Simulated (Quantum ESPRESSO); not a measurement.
# MoSe2 (P6_3/mmc): functionals and potentials for phonons, part 4 of 6

Aim: how far do the phonons of MoSe2 (P6_3/mmc) hang on the functional and the potentials?

Quantum ESPRESSO 7.5; DFT LDA, scalar-relativistic, plane waves, GBRV ultrasoft pseudopotentials.

So far. Step 12 (Zone-centre response, PBE, GBRV ultrasoft): The acoustic modes at Γ come out as far as 4.7 cm⁻¹ from zero, where they should vanish, a small numerical error; the Born charges miss their sum rule by 0.059 e, too much: mesh or cutoff is short for the field response. Step 13 (Modes with the sum rule, PBE, GBRV ultrasoft): With PBE and GBRV ultrasoft the highest optical mode lies at 343 cm⁻¹, -4.1 % from the first level, in a cell 22.8 % larger.

The database entry behind the starting cell has ideal inner coordinates that were not refined, so it need not match the best structure at ambient conditions.

**14. Check by a frozen phonon, PBE, GBRV ultrasoft**

Level of this step: DFT PBE, scalar-relativistic, plane waves, GBRV ultrasoft pseudopotentials (Quantum ESPRESSO).

The atoms are moved along one mode, by 0.015 Å at most in any Cartesian component, and the restoring forces give its frequency without the response code: a check of the response kernel of this functional.

frozen.in reads:

```
 &control
    calculation='scf',
    prefix='x',
    outdir='./tmp',
    pseudo_dir='./pseudo',
    tprnfor=.true.,
 /
 &system
    ibrav=0,
    nat=6,
    ntyp=2,
    ecutwfc=40.0,
    ecutrho=240.0,
    occupations='fixed',
    nbnd=28,
 /
 &electrons
    conv_thr=1.0d-11,
    mixing_beta=0.7,
    electron_maxstep=100,
 /
ATOMIC_SPECIES
 Mo     95.9500  Mo.upf
 Se     78.9710  Se.upf
CELL_PARAMETERS angstrom
     3.318461140    0.000000000    0.000000000
    -1.659230570    2.873871648    0.000000000
     0.000000000    0.000000000   14.923640291
ATOMIC_POSITIONS crystal
 Mo     0.333333333   0.666666667   0.251005117
 Mo     0.666666667   0.333333333   0.748994883
 Se     0.333333333   0.666666667   0.638766839
 Se     0.666666667   0.333333333   0.137539718
 Se     0.333333333   0.666666667   0.862460282
 Se     0.666666667   0.333333333   0.361233161
K_POINTS automatic
 6 6 2 0 0 0
```

Command:

```
OMP_NUM_THREADS=1 mpirun -n 4 pw.x -nk 4 -in frozen.in > frozen.out
```

The log of the run:

```text
[banners, grids, parts of the stress and lines that vanish by symmetry left out]
[banner, memory and clock lines left out]
Program PWSCF v.7.5

     Message from routine setup:
     using ibrav=0 with symmetry is DISCOURAGED, use correct ibrav instead

     G-vector sticks info

     bravais-lattice index     =            0
     lattice parameter (alat)  =       6.2710  a.u.
     unit-cell volume          =     960.4516 (a.u.)^3
     number of atoms/cell      =            6
     number of atomic types    =            2
     number of electrons       =        52.00
     number of Kohn-Sham states=           28
     kinetic-energy cutoff     =      40.0000  Ry
     charge density cutoff     =     240.0000  Ry
     scf convergence threshold =      1.0E-11
     mixing beta               =       0.7000
     number of iterations used =            8  plain     mixing
     Exchange-correlation= SLA  PW   PBE  PBE
                           (   1   4   3   4   0   0   0)

     celldm(1)=   6.270983  celldm(2)=   0.000000  celldm(3)=   0.000000
     celldm(4)=   0.000000  celldm(5)=   0.000000  celldm(6)=   0.000000

     crystal axes: (cart. coord. in units of alat)
               a(1) = (   1.000000   0.000000   0.000000 )
               a(2) = (  -0.500000   0.866025   0.000000 )
               a(3) = (   0.000000   0.000000   4.497157 )

     reciprocal axes: (cart. coord. in units 2 pi/alat)
               b(1) = (  1.000000  0.577350 -0.000000 )
               b(2) = (  0.000000  1.154701  0.000000 )
               b(3) = (  0.000000 -0.000000  0.222363 )

     PseudoPot. # 1 for Mo read from file:
     ./pseudo/Mo.upf
     Pseudo is Ultrasoft + core correction, Zval = 14.0
     Using radial grid of  889 points,  6 beta functions with:
                l(1) =   0
                l(2) =   0
                l(3) =   1
                l(4) =   1
                l(5) =   2
                l(6) =   2
     Q(r) pseudized with  6 coefficients,  rinner =    1.000   1.000   1.000
                                                       1.000   1.000

     PseudoPot. # 2 for Se read from file:
     ./pseudo/Se.upf
     Pseudo is Ultrasoft + core correction, Zval =  6.0
     Using radial grid of  877 points,  6 beta functions with:
                l(1) =   0
                l(2) =   0
                l(3) =   1
                l(4) =   1
                l(5) =   2
                l(6) =   2
     Q(r) pseudized with  8 coefficients,  rinner =    1.300   1.300   1.300
                                                       1.300   1.300

     atomic species   valence    mass     pseudopotential
     Mo               14.00    95.95000     Mo( 1.00)
     Se                6.00    78.97100     Se( 1.00)

     12 Sym. Ops., with inversion, found

   Cartesian axes

     site n.     atom                  positions (alat units)
         1        Mo     tau(   1) = (  -0.0000000   0.5773503   1.1288094  )
         2        Mo     tau(   2) = (   0.5000000   0.2886751   3.3683475  )
         3        Se     tau(   3) = (  -0.0000000   0.5773503   2.8726347  )
         4        Se     tau(   4) = (   0.5000000   0.2886751   0.6185377  )
         5        Se     tau(   5) = (  -0.0000000   0.5773503   3.8786192  )
         6        Se     tau(   6) = (   0.5000000   0.2886751   1.6245222  )

     number of k points=    14
                       cart. coord. in units 2pi/alat
        k(    1) = (   0.0000000   0.0000000   0.0000000), wk =   0.0277778
        k(    2) = (   0.0000000   0.0000000  -0.1111814), wk =   0.0277778
        k(    3) = (   0.0000000   0.1924501   0.0000000), wk =   0.1666667
        [... further k-points left out ...]

     Dense  grid:    60343 G-vectors     FFT dimensions: (  32,  32, 144)

     Smooth grid:    32885 G-vectors     FFT dimensions: (  25,  25, 120)

     Initial potential from superposition of free atoms

     starting charge      51.9976, renormalised to      52.0000
     Starting wfcs are   42 randomized atomic wfcs

     per-process dynamical memory:    52.6 Mb

     Self-consistent Calculation

     iteration #  1     ecut=    40.00 Ry     beta= 0.70
     Davidson diagonalization with overlap
     ethr =  1.00E-02,  avg # of iterations =  2.0

     Threshold (ethr) on eigenvalues was too large:
     Diagonalizing with lowered threshold

     Davidson diagonalization with overlap
     ethr =  7.25E-04,  avg # of iterations =  1.1

     total energy              =    -453.15486014 Ry
     estimated scf accuracy    <       0.39878852 Ry

     iteration #  2     ecut=    40.00 Ry     beta= 0.70
     Davidson diagonalization with overlap
     ethr =  7.67E-04,  avg # of iterations =  5.7

     total energy              =    -452.88175147 Ry
     estimated scf accuracy    <       4.02353913 Ry

     iteration #  3     ecut=    40.00 Ry     beta= 0.70
     Davidson diagonalization with overlap
     ethr =  7.67E-04,  avg # of iterations =  5.2

     total energy              =    -453.36576236 Ry
     estimated scf accuracy    <       0.05222067 Ry

     iteration #  4     ecut=    40.00 Ry     beta= 0.70
     Davidson diagonalization with overlap
     ethr =  1.00E-04,  avg # of iterations =  5.9

     total energy              =    -453.35801108 Ry
     estimated scf accuracy    <       0.38239322 Ry

     iteration #  5     ecut=    40.00 Ry     beta= 0.70
     Davidson diagonalization with overlap
     ethr =  1.00E-04,  avg # of iterations =  4.3

     total energy              =    -453.38750392 Ry
     estimated scf accuracy    <       0.00313712 Ry

     iteration #  6     ecut=    40.00 Ry     beta= 0.70
     Davidson diagonalization with overlap
     ethr =  6.03E-06,  avg # of iterations =  9.2

     total energy              =    -453.38862471 Ry
     estimated scf accuracy    <       0.00260528 Ry

     iteration #  7     ecut=    40.00 Ry     beta= 0.70
     Davidson diagonalization with overlap
     ethr =  5.01E-06,  avg # of iterations =  2.0

     total energy              =    -453.38871756 Ry
     estimated scf accuracy    <       0.00029147 Ry

     iteration #  8     ecut=    40.00 Ry     beta= 0.70
     Davidson diagonalization with overlap
     ethr =  5.61E-07,  avg # of iterations =  5.6

     total energy              =    -453.38880796 Ry
     estimated scf accuracy    <       0.00018634 Ry

     iteration #  9     ecut=    40.00 Ry     beta= 0.70
     Davidson diagonalization with overlap
     ethr =  3.58E-07,  avg # of iterations =  1.6

     total energy              =    -453.38880389 Ry
     estimated scf accuracy    <       0.00006745 Ry

     iteration # 10     ecut=    40.00 Ry     beta= 0.70
     Davidson diagonalization with overlap
     ethr =  1.30E-07,  avg # of iterations =  3.4

     total energy              =    -453.38881651 Ry
     estimated scf accuracy    <       0.00000140 Ry

     iteration # 11     ecut=    40.00 Ry     beta= 0.70
     Davidson diagonalization with overlap
     ethr =  2.70E-09,  avg # of iterations = 11.0

     total energy              =    -453.38882240 Ry
     estimated scf accuracy    <       0.00000691 Ry

     iteration # 12     ecut=    40.00 Ry     beta= 0.70
     Davidson diagonalization with overlap
     ethr =  2.70E-09,  avg # of iterations =  2.0

     total energy              =    -453.38882203 Ry
     estimated scf accuracy    <       0.00000311 Ry

     iteration # 13     ecut=    40.00 Ry     beta= 0.70
     Davidson diagonalization with overlap
     ethr =  2.70E-09,  avg # of iterations =  3.2

     total energy              =    -453.38882226 Ry
     estimated scf accuracy    <       0.00000005 Ry

     iteration # 14     ecut=    40.00 Ry     beta= 0.70
     Davidson diagonalization with overlap
     ethr =  9.21E-11,  avg # of iterations =  6.3

     total energy              =    -453.38882232 Ry
     estimated scf accuracy    <       0.00000064 Ry

     iteration # 15     ecut=    40.00 Ry     beta= 0.70
     Davidson diagonalization with overlap
     ethr =  9.21E-11,  avg # of iterations =  2.9

     total energy              =    -453.38882229 Ry
     estimated scf accuracy    <       0.00000029 Ry

     iteration # 16     ecut=    40.00 Ry     beta= 0.70
     Davidson diagonalization with overlap
     ethr =  9.21E-11,  avg # of iterations =  4.2

     total energy              =    -453.38882230 Ry
     estimated scf accuracy    <       0.00000002 Ry

     iteration # 17     ecut=    40.00 Ry     beta= 0.70
     Davidson diagonalization with overlap
     ethr =  4.14E-11,  avg # of iterations =  3.5

     total energy              =    -453.38882231 Ry
     estimated scf accuracy    <          1.6E-09 Ry

     iteration # 18     ecut=    40.00 Ry     beta= 0.70
     Davidson diagonalization with overlap
     ethr =  3.11E-12,  avg # of iterations =  5.0

     total energy              =    -453.38882231 Ry
     estimated scf accuracy    <          3.1E-10 Ry

     iteration # 19     ecut=    40.00 Ry     beta= 0.70
     Davidson diagonalization with overlap
     ethr =  6.03E-13,  avg # of iterations =  3.6

     total energy              =    -453.38882231 Ry
     estimated scf accuracy    <          1.6E-11 Ry

     iteration # 20     ecut=    40.00 Ry     beta= 0.70
     Davidson diagonalization with overlap
     ethr =  1.00E-13,  avg # of iterations =  5.4

     total energy              =    -453.38882231 Ry
     estimated scf accuracy    <          1.7E-10 Ry

     iteration # 21     ecut=    40.00 Ry     beta= 0.70
     Davidson diagonalization with overlap
     ethr =  1.00E-13,  avg # of iterations =  1.0

     total energy              =    -453.38882231 Ry
     estimated scf accuracy    <          1.2E-10 Ry

     iteration # 22     ecut=    40.00 Ry     beta= 0.70
     Davidson diagonalization with overlap
     ethr =  1.00E-13,  avg # of iterations =  3.1

     End of self-consistent calculation

          k = 0.0000 0.0000 0.0000 (  4113 PWs)   bands (ev):

   -52.9534 -52.9534 -27.0920 -27.0919 -26.9270 -26.9270 -26.9270 -26.9270
    -6.2791  -6.2400  -5.2937  -5.2312   2.3825   2.6816   5.6338   5.7720
     5.7720   5.7736   5.7736   6.5719   6.7567   6.7567   6.7614   6.7614
     7.4326   7.9271  10.7168  10.7175

          k = 0.0000 0.0000-0.1112 (  4088 PWs)   bands (ev):

   -52.9534 -52.9534 -27.0920 -27.0920 -26.9269 -26.9269 -26.9269 -26.9269
    -6.2603  -6.2600  -5.2646  -5.2593   2.5212   2.5225   5.7727   5.7727
     5.7730   5.7730   5.9929   6.0898   6.7588   6.7588   6.7594   6.7594
     7.7052   7.7960  10.7163  10.7211

     [... levels at further k-points left out ...]

     highest occupied, lowest unoccupied level (ev):     7.9275    9.3264

!    total energy              =    -453.38882231 Ry
     estimated scf accuracy    <          6.0E-12 Ry

     The total energy is the sum of the following terms:
     one-electron contribution =    -272.07591284 Ry
     hartree contribution      =     154.13602276 Ry
     xc contribution           =    -157.60067915 Ry
     ewald contribution        =    -177.84825309 Ry

     convergence has been achieved in  22 iterations

     Forces acting on atoms (cartesian axes, Ry/au):

     atom    1 type  1   force =     0.00000000    0.00000000   -0.02418301
     atom    2 type  1   force =    -0.00000000   -0.00000000    0.02418301
     atom    3 type  2   force =     0.00000000    0.00000000   -0.01253015
     atom    4 type  2   force =     0.00000000    0.00000000    0.01173600
     atom    5 type  2   force =     0.00000000   -0.00000000   -0.01173600
     atom    6 type  2   force =    -0.00000000   -0.00000000    0.01253015

     Total force =     0.041942     Total SCF correction =     0.000017

     XML data file, charge density, pseudopotentials, collected wavefunctions
```

Wall time 29 s (4 MPI ranks of Arm Neoverse V1, shared host); 1.9 min of CPU time.

Numbers from this step:

```
gap on the k-mesh              : 1.399 eV
frequency from the forces      : 342.7 cm⁻¹
frequency from linear response : 342.5 cm⁻¹
```

The forces give 342.7 cm⁻¹ against 342.5 cm⁻¹ from linear response after the sum rule.

**15. Check by a frozen phonon, PBE, GBRV ultrasoft**

The atoms are moved along one mode, by 0.015 Å at most in any Cartesian component, and the restoring forces give its frequency without the response code: a check of the response kernel of this functional.

Changes to frozen.in since step 14:

```diff
@@ -31,6 +31,6 @@
  Mo     0.666666667   0.333333333   0.748994883
- Se     0.333333333   0.666666667   0.638766839
- Se     0.666666667   0.333333333   0.137539718
- Se     0.333333333   0.666666667   0.862460282
- Se     0.666666667   0.333333333   0.361233161
+ Se     0.333333333   0.666666667   0.637152625
+ Se     0.666666667   0.333333333   0.139153932
+ Se     0.333333333   0.666666667   0.860846068
+ Se     0.666666667   0.333333333   0.362847375
 K_POINTS automatic
```

The log of the run:

```text
[banners, grids, parts of the stress and lines that vanish by symmetry left out]
[banner, memory and clock lines left out]
Program PWSCF v.7.5

[...]
kinetic-energy cutoff     =      40.0000  Ry
     charge density cutoff     =     240.0000  Ry
     scf convergence threshold =      1.0E-11
[...]
Exchange-correlation= SLA  PW   PBE  PBE
                           (   1   4   3   4   0   0   0)
[...]
12 Sym. Ops., with inversion, found
[...]
number of k points=    14
[...]
End of self-consistent calculation
[...]
highest occupied, lowest unoccupied level (ev):     7.9303    9.3355
!    total energy              =    -453.38992775 Ry
[...]
convergence has been achieved in  17 iterations
[...]
atom    1 type  1   force =     0.00000000   -0.00000000   -0.00000892
     atom    2 type  1   force =    -0.00000000   -0.00000000    0.00000892
     atom    3 type  2   force =     0.00000000   -0.00000000   -0.00003340
     atom    4 type  2   force =     0.00000000    0.00000000   -0.00001670
     atom    5 type  2   force =     0.00000000    0.00000000    0.00001670
     atom    6 type  2   force =     0.00000000   -0.00000000    0.00003340
     Total force =     0.000054     Total SCF correction =     0.000004

     XML data file, charge density, pseudopotentials, collected wavefunctions
```

The job ended after 27 s (4 MPI ranks).

Read from the output:

```yaml
gap_on_the_k_mesh: 1.405 eV
frequency_from_the_forces: -3.8 cm⁻¹
frequency_from_linear_response: -6.7 cm⁻¹
```

The forces give -3.8 cm⁻¹ against -6.7 cm⁻¹ from linear response after the sum rule.

**16. The LO-TO splitting (0 0 1)**

dynmat.in reads:

```
 &input
    fildyn='g.dyn',
    asr='crystal',
    fileig='dynmat.eig',
    q(1)=0.0,
    q(2)=0.0,
    q(3)=1.0,
 /
```

Command:

```
dynmat.x -in dynmat.in > dynmat.out
```

The log of the run:

```text
[banners, grids, parts of the stress and lines that vanish by symmetry left out]
[banner, memory and clock lines left out]
Program DYNMAT v.7.5

     Reading Dynamical Matrix from file g.dyn
     ...Force constants read
     ...epsilon and Z* read
     Acoustic Sum Rule: || Z*(ASR) - Z*(orig)|| =    3.440935E-02
     Acoustic Sum Rule: ||dyn(ASR) - dyn(orig)||=    1.518565E-04

     Polarizability (A^3 units)
     multiply by 0.222748 for Clausius-Mossotti correction
       159.579353    0.000000    0.000000
         0.000000  159.579353    0.000000
         0.000000    0.000000   36.522403

     IR activities are in (D/A)^2/amu units

# mode   [cm-1]    [THz]      IR
    1     -6.67   -0.2000    0.0000
    2     -0.00   -0.0000    0.0000
[...]
17    342.53   10.2688    0.0000
   18    343.17   10.2880    0.1552

[end of the log left out, with the tail of the file of modes that dynmat.x writes under the same name]
```

Elapsed: 0.46 s, on 1 thread.

Numbers from this step:

* highest mode moved by the LO-TO term: 343.2 cm⁻¹

Zone-centre frequencies as printed; negative means imaginary. Modes:

```
mode  frequency (cm⁻¹)
   1             -6.67
   2                 0
   3                 0
   4                 0
   5             10.43
   6             10.43
   7               162
   8               162
   9             162.1
  10             162.1
  11             235.2
  12             235.2
  13             276.6
  14             276.6
  15             276.6
  16             276.6
  17             342.5
  18             343.2
```

The field moves one mode, from 342 to 343 cm⁻¹; the others stay.

(Continued in part 5 of 6.)

[Host names and launcher messages were left out of these logs when they were recorded.]

[Logs are printed without paths, hosts, clocks, repeated set-up lines and the standing remarks that a program may print on its own settings, such as how far it seeks lower states.]

[Hosts, paths, dates, database ids (printed as entryN), source tags and the programs' standing remarks are cut or masked in the printed files.]
